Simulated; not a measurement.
# Band gap of CaSnO3 (Megawite) from density functionals to GW

What gap does each level of theory give for CaSnO3 (Megawite), and in what time?

Main program and level: unnamed code; density functionals, hybrids and G0W0, plane waves, PAW.

This is a report of a sequence of runs, with most program output left out.

In doubt: masses and optical values from hybrid runs of this build are listed as unsure (steps 7, 8), which bears on the screening that GW takes from such a start.

### Step 1. Set-up

The structure is orthorhombic, space group Pnma (No. 62). Conventional cell: a = 5.681 Å, b = 7.906 Å, c = 5.532 Å, α = 90.00°, β = 90.00°, γ = 90.00°. Nearest to Ca lie 8 O at 2.34 to 2.79 Å. Nearest to Sn lie 6 O at 2.06 Å. Nearest to O lie 2 Sn at 2.06 Å and 2 Ca at 2.34 to 2.41 Å. O has 2 Sn at 2.06 Å and 3 Ca at 2.36 to 2.79 Å nearest. Farther neighbours and most contacts between anions are not listed.

The cell and positions come from the Crystallography Open Database and are kept as given unless a step says otherwise. The default PAW set here is soft_2. Its files were made with PBE.

### Step 2. LDA on the 4×4×4 mesh

Levels along a band path and on the mesh show where this functional puts the band edges.

This step: DFT, LDA, plane waves, PAW.

input.yaml reads:

```yaml
crystal:
  lattice:
    - [5.681, 0.0, 0.0]
    - [0.0, 7.906, 0.0]
    - [0.0, 0.0, 5.532]
  atoms:
    - { symbol: Ca, position: [0.0509, 0.25, 0.9869] }
    - { symbol: Ca, position: [0.9491, 0.75, 0.0131] }
    - { symbol: Ca, position: [0.4491, 0.75, 0.4869] }
    - { symbol: Ca, position: [0.5509, 0.25, 0.5131] }
    - { symbol: Sn, position: [0.5, 0.0, 0.0] }
    - { symbol: Sn, position: [0.5, 0.5, 0.0] }
    - { symbol: Sn, position: [0.0, 0.0, 0.5] }
    - { symbol: Sn, position: [0.0, 0.5, 0.5] }
    - { symbol: O, position: [0.4615, 0.25, 0.0994] }
    - { symbol: O, position: [0.5385, 0.75, 0.9006] }
    - { symbol: O, position: [0.0385, 0.75, 0.5994] }
    - { symbol: O, position: [0.9615, 0.25, 0.4006] }
    - { symbol: O, position: [0.2981, 0.0514, 0.6992] }
    - { symbol: O, position: [0.7019, 0.5514, 0.3008] }
    - { symbol: O, position: [0.2019, 0.9486, 0.1992] }
    - { symbol: O, position: [0.7981, 0.4486, 0.8008] }
    - { symbol: O, position: [0.7019, 0.9486, 0.3008] }
    - { symbol: O, position: [0.2981, 0.4486, 0.6992] }
    - { symbol: O, position: [0.7981, 0.0514, 0.8008] }
    - { symbol: O, position: [0.2019, 0.5514, 0.1992] }
kpoints:
  mp_grid: { grid: [4, 4, 4] }
  band_path:
    path:
      - [[0.0, 0.0, 0.0], [0.5, 0.0, 0.0], [0.5, 0.5, 0.0], [0.0, 0.5, 0.0], [0.0, 0.0, 0.0], [0.0, 0.0, 0.5], [0.5, 0.0, 0.5], [0.5, 0.5, 0.5], [0.0, 0.5, 0.5], [0.0, 0.0, 0.5]]
      - [[0.5, 0.0, 0.0], [0.5, 0.0, 0.5]]
      - [[0.0, 0.5, 0.0], [0.0, 0.5, 0.5]]
      - [[0.5, 0.5, 0.0], [0.5, 0.5, 0.5]]
    npoints: 10
hamiltonian:
  xc: lda
scf:
  occupations: { method: fermi_dirac, width: 0.02 }
  n_extra_bands: 10
output:
  eigenvalues: true
```

Command:

```console
$ dft run input.yaml --threads 24 --pin off --max-ram 82944MiB --backend cuda --events-out ev --progress --plain --runs-dir out --devices 1 --max-vram 78GiB
```

Run time: 3.2 s. Hardware: 1 × NVIDIA GB200 (shared by 2 runs) with 24 threads of Arm Neoverse V2, shared host; peak memory 1.2 GiB.

This step gave:

| Property | Result |
| --- | --- |
| filled bands | 84 |
| gap | 2.525 eV |
| valence top at | U |
| conduction bottom at | Γ |
| least direct gap | 2.637 eV |

Over mesh and path the gap is 2.525 eV, from k = (0.500, 0.000, 0.500) to k = Γ. The least direct gap found is 2.637 eV, at k = Γ.

### Step 3. LDA+SOC on the 4×4×4 mesh

This run has two-component orbitals with spin-orbit coupling.

This step: DFT, LDA with spin-orbit coupling, plane waves, PAW.

input.yaml, the sections that differ from step 2:

```yaml
kpoints:
  mp_grid: { grid: [4, 4, 4] }
  band_path:
    path:
      - [0.0, 0.0, 0.0]
      - [0.5, 0.0, 0.0]
      - [0.5, 0.5, 0.0]
      - [0.0, 0.5, 0.0]
      - [0.0, 0.0, 0.5]
      - [0.5, 0.0, 0.5]
      - [0.5, 0.5, 0.5]
      - [0.0, 0.5, 0.5]
    npoints: 1
scf:
  occupations: { method: fixed }
  n_extra_bands: 20
magnetization:
  noncollinear: true
  spin_orbit: true
# crystal, hamiltonian, output: as in step 2
```

Elapsed: 3.5 s, on 1 × NVIDIA GB200 (shared by 2 runs) with 24 threads; peak memory 1.5 GiB; 26 s of CPU time.

This step gave:

| Item | Value |
| --- | --- |
| gap | 2.529 eV |
| valence top at | U |
| conduction bottom at | Γ |
| least direct gap | 2.640 eV |

Over mesh and listed points the gap is 2.529 eV, from k = (0.500, 0.000, 0.500) to k = Γ. The least direct gap found is 2.640 eV, at k = Γ. LDA+SOC against LDA: 2.529 − 2.525 = +0.004 eV, with the same mesh, set of files (read in its fully relativistic form for the spin-orbit run) and cutoff, and both edges at the same k points. The spin-orbit run sees mesh and listed points alone, so its gap is an upper bound: the coupling can move an edge off these points, and the change over the zone, its sign included where it is small, is not known.

### Step 4. HSE06 on the 4×2×4 mesh

HSE06 mixes in a quarter of exact exchange at short range.

This step: DFT, HSE06, plane waves, PAW.

input.yaml: that of step 3 with these lines changed.

```diff
@@ -27,3 +27,3 @@
 kpoints:
-  mp_grid: { grid: [4, 4, 4] }
+  mp_grid: { grid: [4, 2, 4] }
   band_path:
@@ -40,9 +40,6 @@
 hamiltonian:
-  xc: lda
+  xc: hse06
 scf:
   occupations: { method: fixed }
-  n_extra_bands: 20
-magnetization:
-  noncollinear: true
-  spin_orbit: true
+  n_extra_bands: 10
 output:
```

It took 17 s on 1 × NVIDIA GB200 (shared by 2 runs) with 24 threads; peak memory 2.4 GiB; 3 min of CPU time.

Numbers from this step:

```yaml
gap: 4.162 eV
valence_top_at: U
conduction_bottom_at: Γ
least_direct_gap: 4.250 eV
exact_exchange_fraction: 0.25
```

Over mesh and listed points the gap is 4.162 eV, from k = (0.500, 0.000, 0.500) to k = Γ. The least direct gap found is 4.250 eV, at k = Γ. HSE06 against LDA: 4.162 − 2.525 = +1.637 eV. The runs also differ in mesh (4×4×4 and 4×2×4), so how much of this comes from the functional alone is not known.

### Step 5. PBE0 on the 4×2×4 mesh

PBE0 mixes in a quarter of exact exchange at all distances.

This step: DFT, PBE0, plane waves, PAW.

input.yaml: that of step 4 with these lines changed.

```diff
@@ -40,3 +40,3 @@
 hamiltonian:
-  xc: hse06
+  xc: pbe0
 scf:
```

The job ended after 17 s (1 × NVIDIA GB200 (shared by 2 runs) with 24 threads; peak memory 2.3 GiB; 3.2 min of CPU time).

Numbers from this step:

| Item | Value |
| --- | --- |
| gap | 4.891 eV |
| valence top at | U |
| conduction bottom at | Γ |
| least direct gap | 4.976 eV |
| exact-exchange fraction | 0.25 |

Over mesh and listed points the gap is 4.891 eV, from k = (0.500, 0.000, 0.500) to k = Γ. The least direct gap found is 4.976 eV, at k = Γ. PBE0 against HSE06: 4.891 − 4.162 = +0.729 eV, with the same mesh, files and cutoff, and both edges at the same k points.

### Step 6. G0W0@LDA, 2×2×2 mesh, 934 empty bands, screening to 140 eV

G0W0 replaces the xc potential by a self-energy built once from the orbitals of the start. Levels are corrected in the window of bands that the input names, at points of the mesh.

This step: G0W0 on LDA, plane waves, PAW.

input.yaml: that of step 5 with these lines changed.

```diff
@@ -27,20 +27,12 @@
 kpoints:
-  mp_grid: { grid: [4, 2, 4] }
-  band_path:
-    path:
-      - [0.0, 0.0, 0.0]
-      - [0.5, 0.0, 0.0]
-      - [0.5, 0.5, 0.0]
-      - [0.0, 0.5, 0.0]
-      - [0.0, 0.0, 0.5]
-      - [0.5, 0.0, 0.5]
-      - [0.5, 0.5, 0.5]
-      - [0.0, 0.5, 0.5]
-    npoints: 1
+  mp_grid: { grid: [2, 2, 2] }
 hamiltonian:
-  xc: pbe0
+  xc: lda
 scf:
   occupations: { method: fixed }
-  n_extra_bands: 10
-output:
-  eigenvalues: true
+gw:
+  n_empty_bands: 934
+  ecut_chi: 140.0
+  qp_bands: [v4, c4]
+  qp_kpoints: band_edges
+  screening: { model: contour_deformation }
```

Elapsed: 11 s, on 1 × NVIDIA GB200 (shared by 2 runs) with 24 threads; peak memory 2.9 GiB.

Numbers from this step:

```yaml
bands_summed: 1018
rpa_eps_infinity_on_this_mesh_eigenvalues: 4.365, 4.366, 4.555
plane_waves_in_the_screening_matrix: 943
g0w0_gap_over_the_corrected_points: 4.135 eV
k_of_the_valence_top: -0.5, 0, -0.5
k_of_the_conduction_bottom: 0, 0, 0
starting_gap_on_the_mesh: 2.523 eV
z_at_the_valence_top: 0.7477
z_at_the_conduction_bottom: 0.7998
least_direct_g0w0_gap_over_the_corrected_points: 4.228 eV
```

Over all 8 irreducible mesh points the G0W0 gap is 4.135 eV, from k = (-0.500, 0.000, -0.500) to k = Γ. The LDA gap of this run on the mesh is 2.523 eV. The two states that bound the G0W0 gap lie that far apart at the start, so the correction of the gap is 4.135 − 2.523 = +1.612 eV.

### Step 7. G0W0@HSE06, 2×2×2 mesh, 434 empty bands, screening to 84 eV

This step: G0W0 on HSE06, plane waves, PAW.

input.yaml: that of step 6 with these lines changed.

```diff
@@ -29,3 +29,3 @@
 hamiltonian:
-  xc: lda
+  xc: hse06
 scf:
@@ -33,4 +33,4 @@
 gw:
-  n_empty_bands: 934
-  ecut_chi: 140.0
+  n_empty_bands: 434
+  ecut_chi: 84
   qp_bands: [v4, c4]
```

The job ended after 25 s (1 × NVIDIA GB200 (shared by 2 runs) with 24 threads; peak memory 2.6 GiB; 83 s of CPU time).

This step gave:

```yaml
bands_summed: 518
rpa_eps_infinity_on_this_mesh_eigenvalues: 3.343, 3.375, 3.450
plane_waves_in_the_screening_matrix: 427
g0w0_gap_over_the_corrected_points: 4.958 eV
k_of_the_valence_top: -0.5, 0, -0.5
k_of_the_conduction_bottom: 0, 0, 0
starting_gap_on_the_mesh: 4.167 eV
z_at_the_valence_top: 0.7947
z_at_the_conduction_bottom: 0.8451
least_direct_g0w0_gap_over_the_corrected_points: 5.035 eV
```

Over all 8 irreducible mesh points the G0W0 gap is 4.958 eV, from k = (-0.500, 0.000, -0.500) to k = Γ. The HSE06 gap of this run on the mesh is 4.167 eV. The two states that bound the G0W0 gap lie that far apart at the start, so the correction of the gap is 4.958 − 4.167 = +0.791 eV. G0W0@HSE06 against G0W0@LDA with 518 bands (a further run, in the table below): 4.958 − 4.112 = +0.846 eV, with the same mesh, files and cutoffs, and both edges at the same k points.

### Step 8. G0W0@PBE0, 2×2×2 mesh, 434 empty bands, screening to 84 eV

This step: G0W0 on PBE0, plane waves, PAW.

input.yaml: that of step 7 with these lines changed.

```diff
@@ -29,3 +29,3 @@
 hamiltonian:
-  xc: hse06
+  xc: pbe0
 scf:
```

The job ended after 25 s (1 × NVIDIA GB200 (shared by 2 runs) with 24 threads; peak memory 2.5 GiB).

This step gave:

| Property | Result |
| --- | --- |
| bands summed | 518 |
| RPA ε∞ on this mesh (eigenvalues) | 3.180, 3.208, 3.270 |
| plane waves in the screening matrix | 427 |
| G0W0 gap over the corrected points | 5.168 eV |
| k of the valence top | -0.5, 0, -0.5 |
| k of the conduction bottom | 0, 0, 0 |
| starting gap on the mesh | 4.905 eV |
| Z at the valence top | 0.8058 |
| Z at the conduction bottom | 0.8540 |
| least direct G0W0 gap over the corrected points | 5.241 eV |

Over all 8 irreducible mesh points the G0W0 gap is 5.168 eV, from k = (-0.500, 0.000, -0.500) to k = Γ. The PBE0 gap of this run on the mesh is 4.905 eV. The two states that bound the G0W0 gap lie that far apart at the start, so the correction of the gap is 5.168 − 4.905 = +0.263 eV. G0W0@PBE0 against G0W0@HSE06 with 518 bands: 5.168 − 4.958 = +0.210 eV, with the same mesh, files and cutoffs, and both edges at the same k points. The program's warnings for this run: coarse exchange mesh.

### Step 9. Gap and time by level

Each gap is the least one over the points named; times are wall times on shared hosts, not benchmarks. A G0W0 time includes the run's own self-consistent start. Runs with listed points see these and the mesh alone, so an edge that moves elsewhere is missed. Rows marked * are further runs, not shown as steps, whose inputs differ from the G0W0 step on the same start in the columns given; solver thresholds can differ too. Symmetry makes (0.500, 0.000, 0.500) and (-0.500, 0.000, -0.500) one point.

| level | mesh | files, cutoff | bands summed, screening | points | gap (eV) | valence top | conduction bottom | least direct gap (eV) | time |
| --- | --- | --- | --- | --- | --- | --- | --- | --- | --- |
| LDA | 4×4×4 | soft_2 PAW, 420 eV | - | mesh and path | 2.525 | (0.500, 0.000, 0.500) | Γ | 2.637 | 3.2 s |
| LDA+SOC | 4×4×4 | soft_2 PAW, 420 eV | - | mesh and listed points | 2.529 | (0.500, 0.000, 0.500) | Γ | 2.640 | 3.5 s |
| HSE06 | 4×2×4 | soft_2 PAW, 420 eV | - | mesh and listed points | 4.162 | (0.500, 0.000, 0.500) | Γ | 4.250 | 17 s |
| PBE0 | 4×2×4 | soft_2 PAW, 420 eV | - | mesh and listed points | 4.891 | (0.500, 0.000, 0.500) | Γ | 4.976 | 17 s |
| G0W0@LDA* | 2×2×2 | soft_2 PAW, 420 eV | 237, 42 eV | all 8 irreducible mesh points | 4.253 | (-0.500, 0.000, -0.500) | Γ | 4.330 | 3.3 s |
| G0W0@LDA* | 2×2×2 | soft_2 PAW, 420 eV | 518, 84 eV | all 8 irreducible mesh points | 4.112 | (-0.500, 0.000, -0.500) | Γ | 4.205 | 4.8 s |
| G0W0@LDA | 2×2×2 | soft_2 PAW, 420 eV | 1018, 140 eV | all 8 irreducible mesh points | 4.135 | (-0.500, 0.000, -0.500) | Γ | 4.228 | 11 s |
| G0W0@HSE06 | 2×2×2 | soft_2 PAW, 420 eV | 518, 84 eV | all 8 irreducible mesh points | 4.958 | (-0.500, 0.000, -0.500) | Γ | 5.035 | 25 s |
| G0W0@PBE0 | 2×2×2 | soft_2 PAW, 420 eV | 518, 84 eV | all 8 irreducible mesh points | 5.168 | (-0.500, 0.000, -0.500) | Γ | 5.241 | 25 s |

### Step 10. Summary of results

```
LDA, over mesh and path                                          : 2.525 eV
LDA+SOC, over mesh and listed points                             : 2.529 eV
HSE06, over mesh and listed points                               : 4.162 eV
PBE0, over mesh and listed points                                : 4.891 eV
G0W0@LDA (1018 bands, 2×2×2), over all 8 irreducible mesh points : 4.135 eV
G0W0@HSE06, over all 8 irreducible mesh points                   : 4.958 eV
G0W0@PBE0, over all 8 irreducible mesh points                    : 5.168 eV
known limits                                                     : finite bands, screening cutoff and k mesh; no spin-orbit coupling in G0W0
```

In words: The rows run from 2.525 eV (LDA) to 5.168 eV (G0W0@PBE0). They differ in mesh, bands and screening cutoff of G0W0 and the points over which the gap was sought as well as in level, so only pairs that share these are like for like. LDA+SOC against LDA: 2.529 − 2.525 = +0.004 eV, with the same mesh, set of files (read in its fully relativistic form for the spin-orbit run) and cutoff, and both edges at the same k points. The spin-orbit run sees mesh and listed points alone, so its gap is an upper bound: the coupling can move an edge off these points, and the change over the zone, its sign included where it is small, is not known. PBE0 against HSE06: 4.891 − 4.162 = +0.729 eV, with the same mesh, files and cutoff, and both edges at the same k points. G0W0@HSE06 against G0W0@LDA with 518 bands: 4.958 − 4.112 = +0.846 eV, with the same mesh, files and cutoffs, and both edges at the same k points. G0W0@PBE0 against G0W0@HSE06 with 518 bands: 5.168 − 4.958 = +0.210 eV, with the same mesh, files and cutoffs, and both edges at the same k points. G0W0@LDA (1018 bands, 2×2×2) moves the gap of its own start on the mesh by 4.135 − 2.523 = +1.612 eV, between the same two levels. Both edges that LDA shows over mesh and path lie at k points where levels were corrected. Levels at other points were not corrected, so a lower G0W0 gap elsewhere in the zone is not ruled out. G0W0@HSE06 moves the gap of its own start on the mesh by 4.958 − 4.167 = +0.791 eV, between the same two levels. Both edges that HSE06 shows over mesh and listed points lie at k points where levels were corrected. Levels at other points were not corrected, so a lower G0W0 gap elsewhere in the zone is not ruled out. G0W0@PBE0 moves the gap of its own start on the mesh by 5.168 − 4.905 = +0.263 eV, between the same two levels. Both edges that PBE0 shows over mesh and listed points lie at k points where levels were corrected. Levels at other points were not corrected, so a lower G0W0 gap elsewhere in the zone is not ruled out. What spin-orbit coupling does to the G0W0 levels was not computed, so no sum with the G0W0 gap is formed. For G0W0@LDA: from 237 bands and 42 eV to 1018 bands and 140 eV the gap moves by 4.135 − 4.253 = −0.118 eV (rung by rung 4.253, 4.112, 4.135 eV); bands and screening cutoff rise together, so their parts are not told apart. The gap turns back along the series (4.253, 4.112, 4.135 eV), so no line is drawn and the limit is not known. The other G0W0 rows are shown at one basis each (518 bands), so their distance from the limit is not known here. For G0W0@PBE0: the program's warnings for this run: coarse exchange mesh. The G0W0 runs are scalar-relativistic. No pair of G0W0 runs that differ in the mesh alone is shown (2×2×2 is a supercell whose nearest images lie 11 Å apart), so the error from the mesh is not known here. G0W0@LDA runs of this series with other atomic data on the same mesh, not shown as steps, give 4.120 eV (hard PAW, 930 eV, 534 bands, screening to 84 eV; the table's row with the same empty bands and screening cutoff has 4.112 eV); where bands and cutoffs differ too, the part of the files is not isolated.

[Paths, hosts, dates, memory and timing lines, banners, echoed tables and standing remarks are left out of the program output.]

[Logs are printed without paths, hosts, clocks, repeated set-up lines and the standing remarks that a program may print on its own settings, such as how far it seeks lower states.]

[Runs of the session that timed out or met a known fault of the program may be left out.]

[Cells called generated may have been cut or substituted from an entry of the Crystallography Open Database or the Materials Project.]

[Hosts, paths, dates, database ids (printed as entryN), source tags and the programs' standing remarks are cut or masked in the printed files.]

[Where an RPA ε∞ is given, it is that of the G0W0 mesh and is not shown converged in it. Names of k-points follow the symmetry that the program found, which can be lower than the space group named. Band edges on a path are those of the sampled points; other points can move an edge, and change direct to indirect where valleys lie close.]

[Hybrid gaps are those of their k-mesh and are not shown converged in it.]
